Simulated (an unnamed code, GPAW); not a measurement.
# ZrCl (model structure) sheet: optical absorption

Wanted: the polarisability per area and the absorbance of a ZrCl (model structure) sheet. The structure is a model built here, which may or may not match a known phase. The cell is first relaxed with the unnamed code.

Calculated with GPAW 26.7.0; DFT, PBE, plane-wave PAW (GPAW data sets), scalar-relativistic, RPA, optical limit.

This is a report of a sequence of runs, with most program output left out.

### 1. Set-up

The cell holds 4 atoms: 2 Zr and 2 Cl. Cell: a = 3.265 Å, b = 3.265 Å, c = 35.786 Å, α = 90.0°, β = 90.0°, γ = 120.0°. All Br replaced by Cl in a single layer of ZrBr. Vacuum lies along c. The height across the vacuum is the one that the program set for its solve, not the one typed.

### 2. Relaxation

The structure was built or cut out here, so it is relaxed before any spectrum is computed.

This step: DFT, PBE, plane-wave PAW, default files, scalar-relativistic, relaxation (unnamed code).

input.yaml reads:

```yaml
crystal:
  lattice:
    - [3.264688604, 5.8e-09, 0.0]
    - [-1.632344307, 2.8273032636, 0.0]
    - [0.0, 0.0, 22.34130055]
  atoms:
    - { symbol: Zr, position: [0.0, 0.0, 0.55217765] }
    - { symbol: Zr, position: [0.3333333333, 0.6666666667, 0.44782235] }
    - { symbol: Cl, position: [0.0, 0.0, 0.36587472] }
    - { symbol: Cl, position: [0.3333333333, 0.6666666667, 0.63412528] }
  periodic: [true, true, false]
kpoints:
  mp_grid: { grid: [8, 8, 1] }
scf:
  occupations: { method: fermi_dirac, width: 0.05 }
hamiltonian:
  xc: pbe
output:
  forces: true
  stress: true
relax:
  f_tol: 0.02
  max_steps: 50
  cell: {}
```

On the command line:

```bash
> dft run input.yaml --threads 1 --pin off --max-ram 4096MiB --backend cpu --events-out ev --progress --plain --runs-dir out
```

Wall time 23 s (1 thread of Arm Neoverse V2, shared host); peak memory 0.5 GiB.

With the open boundary the program solves in a cell lengthened to 35.8 Å along the normal; volumes below are of that cell.

Relaxation path:

```tsv
step	energy less that of the first step (eV)	largest force component (eV/Å)	volume (Å³)
1	0.0000	1.5335	330.32
2	-0.0798	1.3734	340.11
3	-0.2170	0.1806	345.29
4	-0.2211	0.0198	349.06
5	-0.2214	0.0080	348.14
6*	-0.2218	0.0078	348.14
```

Relaxation steps marked * repeat the geometry before them on a plane-wave basis chosen anew for their cell, so energy and pressure can jump there.

Forces are held to the 12 operations that the run works with; a distortion that breaks them can't arise in this run.

```tsv
cell as run	before	after	change
a (Å)	3.265	3.352	+2.7 %
b (Å)	3.265	3.352	+2.7 %
```

The atoms that moved most (Å, along periodic axes as changes of fractional coordinates times the final cell, across vacuum about the mean position):

```tsv
atom	dx	dy	dz	length
Zr2	0.000	0.000	-0.092	0.092
Zr1	0.000	0.000	0.092	0.092
Cl4	0.000	0.000	0.060	0.060
Cl3	0.000	0.000	-0.060	0.060
```

The relaxed structure:

```
Zr Cl
1.0
     3.35161    0.00000    0.00000
    -1.67580    2.90258    0.00000
     0.00000    0.00000   35.78613
Zr Cl
2 2
Direct
  0.00000 0.00000 0.34729
  0.33333 0.66667 0.27701
  0.00000 0.00000 0.22673
  0.33333 0.66667 0.39757
```

The relaxation ends with a largest force component of 0.0078 eV/Å.

### 3. Ground state

First the ground state: is it a metal or has it a gap?

This step: DFT, PBE, plane-wave PAW (GPAW data sets), scalar-relativistic, ground state (GPAW 26.7.0).

The cell differs from the one that the last finished run ended in (c 35.786 → 22.341 Å).

gs.py reads:

```python
from ase import Atoms
from ase.dft.bandgap import bandgap
from gpaw import GPAW, PW, FermiDirac

atoms = Atoms(['Zr', 'Zr', 'Cl', 'Cl'],
              cell=[[3.351605216718, 0.000000005923, 0.000000000000],
                    [-1.675802613489, 2.902575258173, 0.000000000000],
                    [0.000000000000, 0.000000000000, 22.341300550000]],
              scaled_positions=[[1.000000000000, 1.000000000000, 0.556281932600],
                                [0.333333333333, 0.666666666667, 0.443718067400],
                                [1.000000000000, 1.000000000000, 0.363182064100],
                                [0.333333333333, 0.666666666667, 0.636817935900]],
              pbc=[True, True, False])
atoms.calc = GPAW(mode=PW(450), xc='PBE', kpts={'size': (8, 8, 1), 'gamma': True},
                  occupations=FermiDirac(0.05), maxiter=150, txt='gs.txt')
print('energy (eV)', atoms.get_potential_energy())
print('Fermi level (eV)', atoms.calc.get_fermi_level())
print('valence electrons', atoms.calc.get_number_of_electrons())
print('gap (eV)', bandgap(atoms.calc, output=None)[0])
print('direct gap (eV)', bandgap(atoms.calc, direct=True, output=None)[0])
atoms.calc.write('gs.gpw')
```

On the command line:

```bash
> OMP_NUM_THREADS=1 python gs.py
```

Numbers from this step:

```
energy       : -23.35 eV
Fermi energy : 0.4010 eV
electrons    : 38
```

There are states at the Fermi level within the smearing, so the occupations stay smeared and the carriers get a Drude term.

### 4. Bands for the response

The response needs many more empty bands than the density does.

This step: DFT, PBE, plane-wave PAW (GPAW data sets), scalar-relativistic, bands at fixed density (GPAW 26.7.0).

nscf.py reads:

```python
from ase.dft.bandgap import bandgap
from gpaw import GPAW, FermiDirac

calc = GPAW('gs.gpw').fixed_density(kpts={'size': (30, 30, 1), 'gamma': True}, nbands=66, convergence={'bands': 60},
                                    occupations=FermiDirac(0.05), txt='nscf.txt')
print('gap (eV)', bandgap(calc, output=None)[0])
print('direct gap (eV)', bandgap(calc, direct=True, output=None)[0])
print('top band over the Fermi level (eV)', min(calc.get_eigenvalues(kpt=k)[59] for k in range(len(calc.get_ibz_k_points()))) - calc.get_fermi_level())
calc.write('full.gpw', mode='all')
```

On the command line:

```bash
> OMP_NUM_THREADS=1 python nscf.py
```

### 5. Dielectric function, RPA

Local fields let the induced charge screen the field inside the cell, which as a rule lowers ε, most along directions where the density is uneven.

This step: DFT, PBE, plane-wave PAW (GPAW data sets), scalar-relativistic, RPA, optical limit (GPAW 26.7.0).

df.py reads:

```python
from gpaw.response.df import DielectricFunction

df = DielectricFunction('full.gpw', frequencies={'type': 'nonlinear', 'domega0': 0.03, 'omega2': 8},
                        ecut=50,
                        eta=0.05,
                        nbands=60,
                        truncation='2D',
                        rate=0.05,
                        txt='df.txt')
for direction in ['x', 'z']:
    df.get_polarizability(xc='RPA', direction=direction, filename=f'df_{direction}.csv')
```

On the command line:

```bash
> OMP_NUM_THREADS=1 python df.py
```

The absorbance of the free sheet, E ∥ x has structure finer than the step of the table below, so its rows give means over 0.5 eV, whole bins alone (the curve runs from 0.305 to 15.0 eV). Peaks (eV: height): 1.84: 14.3, 4.47: 14.5, 5.61: 13.7, 7.55: 14.2, 7.97: 15.4, 8.83: 12.9, 11.87: 13.0.

Sum at mesh points, not converged in k. The absorbance of the free sheet, E ∥ x by photon energy; means over each step:

```tsv
photon energy (eV)	absorbance of the free sheet, E ∥ x (%)
1.0	8.53
1.5	9.50
2.0	11.1
2.5	6.32
3.0	5.61
3.5	4.79
4.0	10.1
4.5	12.9
5.0	11.2
5.5	12.9
6.0	6.42
6.5	5.01
7.0	8.34
7.5	13.1
8.0	13.2
8.5	10.8
9.0	12.2
9.5	10.2
10.0	10.5
10.5	8.33
11.0	7.97
11.5	9.18
12.0	10.7
12.5	8.58
13.0	7.91
13.5	8.77
14.0	8.49
14.5	8.09
```

The Im polarisability per area has structure finer than the step of the table below, so its rows give means over 0.25 eV, whole bins alone (the curve runs from 0.305 to 15.0 eV). Peaks (eV: height): E ∥ x 1.043: 18.8, 1.840: 14.3, 4.470: 6.01, 7.966: 3.62; E ∥ z 6.875: 0.118, 11.866: 0.355, 14.402: 0.602.

Sum at mesh points, not converged in k. Im polarisability per area against photon energy; means over each step:

```tsv
photon energy (eV)	E ∥ x (Å)	E ∥ z (Å)
0.50	12.0	0.00238
0.75	11.4	0.00188
1.00	16.1	0.00231
1.25	12.6	0.00325
1.50	11.2	0.00339
1.75	12.2	0.00430
2.00	9.86	0.00700
2.25	6.41	0.00698
2.50	3.88	0.00608
2.75	3.51	0.0151
3.00	3.15	0.0180
3.25	2.41	0.0178
3.50	2.01	0.0159
3.75	3.27	0.0147
4.00	4.30	0.0137
4.25	5.61	0.0128
4.50	5.50	0.0162
4.75	3.96	0.0154
5.00	3.86	0.0142
5.25	4.41	0.0144
5.50	4.29	0.0328
5.75	3.49	0.0373
6.00	1.63	0.0329
6.25	1.18	0.0385
6.50	1.31	0.0685
6.75	1.40	0.108
7.00	2.13	0.100
7.25	2.69	0.0749
7.50	3.38	0.0662
7.75	3.09	0.0700
8.00	3.28	0.0571
8.25	2.25	0.0502
8.50	2.25	0.0693
8.75	2.46	0.0858
9.00	2.49	0.0996
9.25	2.14	0.144
9.50	1.86	0.129
9.75	1.75	0.135
10.00	1.94	0.156
10.25	1.63	0.182
10.50	1.36	0.200
10.75	1.28	0.201
11.00	1.26	0.218
11.25	1.20	0.269
11.50	1.37	0.305
11.75	1.70	0.329
12.00	1.61	0.293
12.25	1.26	0.206
12.50	1.20	0.247
12.75	1.06	0.257
13.00	1.04	0.236
13.25	1.12	0.236
13.50	1.13	0.297
13.75	1.05	0.382
14.00	1.08	0.418
14.25	0.941	0.551
14.50	0.941	0.565
14.75	1.02	0.495
```

### 6. Results

In words: At this level (PBE, RPA) the ZrCl sheet is metallic or nearly so and absorbs 8.6 % of green light at normal incidence. The carriers' damping of 0.05 eV is typed, not computed; it shapes the response at the lowest energies. The run has no spin polarisation; magnetic order or correlation, untested here, could change the spectrum. GPAW gives the polarisability directly, with the Coulomb interaction cut off across the sheet. In this version of GPAW the matrix elements of the optical limit are incomplete, which can lower ε − 1 by up to a tenth where first-row anions or d states rule, and shift it by more in d metals. GPAW's carrier term has the form −ωp²/(ω + i·rate)², which damps like twice the rate and fails at low energy, so the curves leave the lowest energies out. The sum runs over mesh points 0.07 Å⁻¹ apart with no interpolation, so peaks are partly noise of the mesh, and the Drude plasma energy, a sum over the Fermi surface, isn't converged.

[Machine, clock and banner lines and Python warnings are left out of the logs.]

[Logs are printed without paths, hosts, clocks, repeated set-up lines and the standing remarks that a program may print on its own settings, such as how far it seeks lower states.]

[Hosts, paths, dates, database ids (printed as entryN), source tags and the programs' standing remarks are cut or masked in the printed files.]
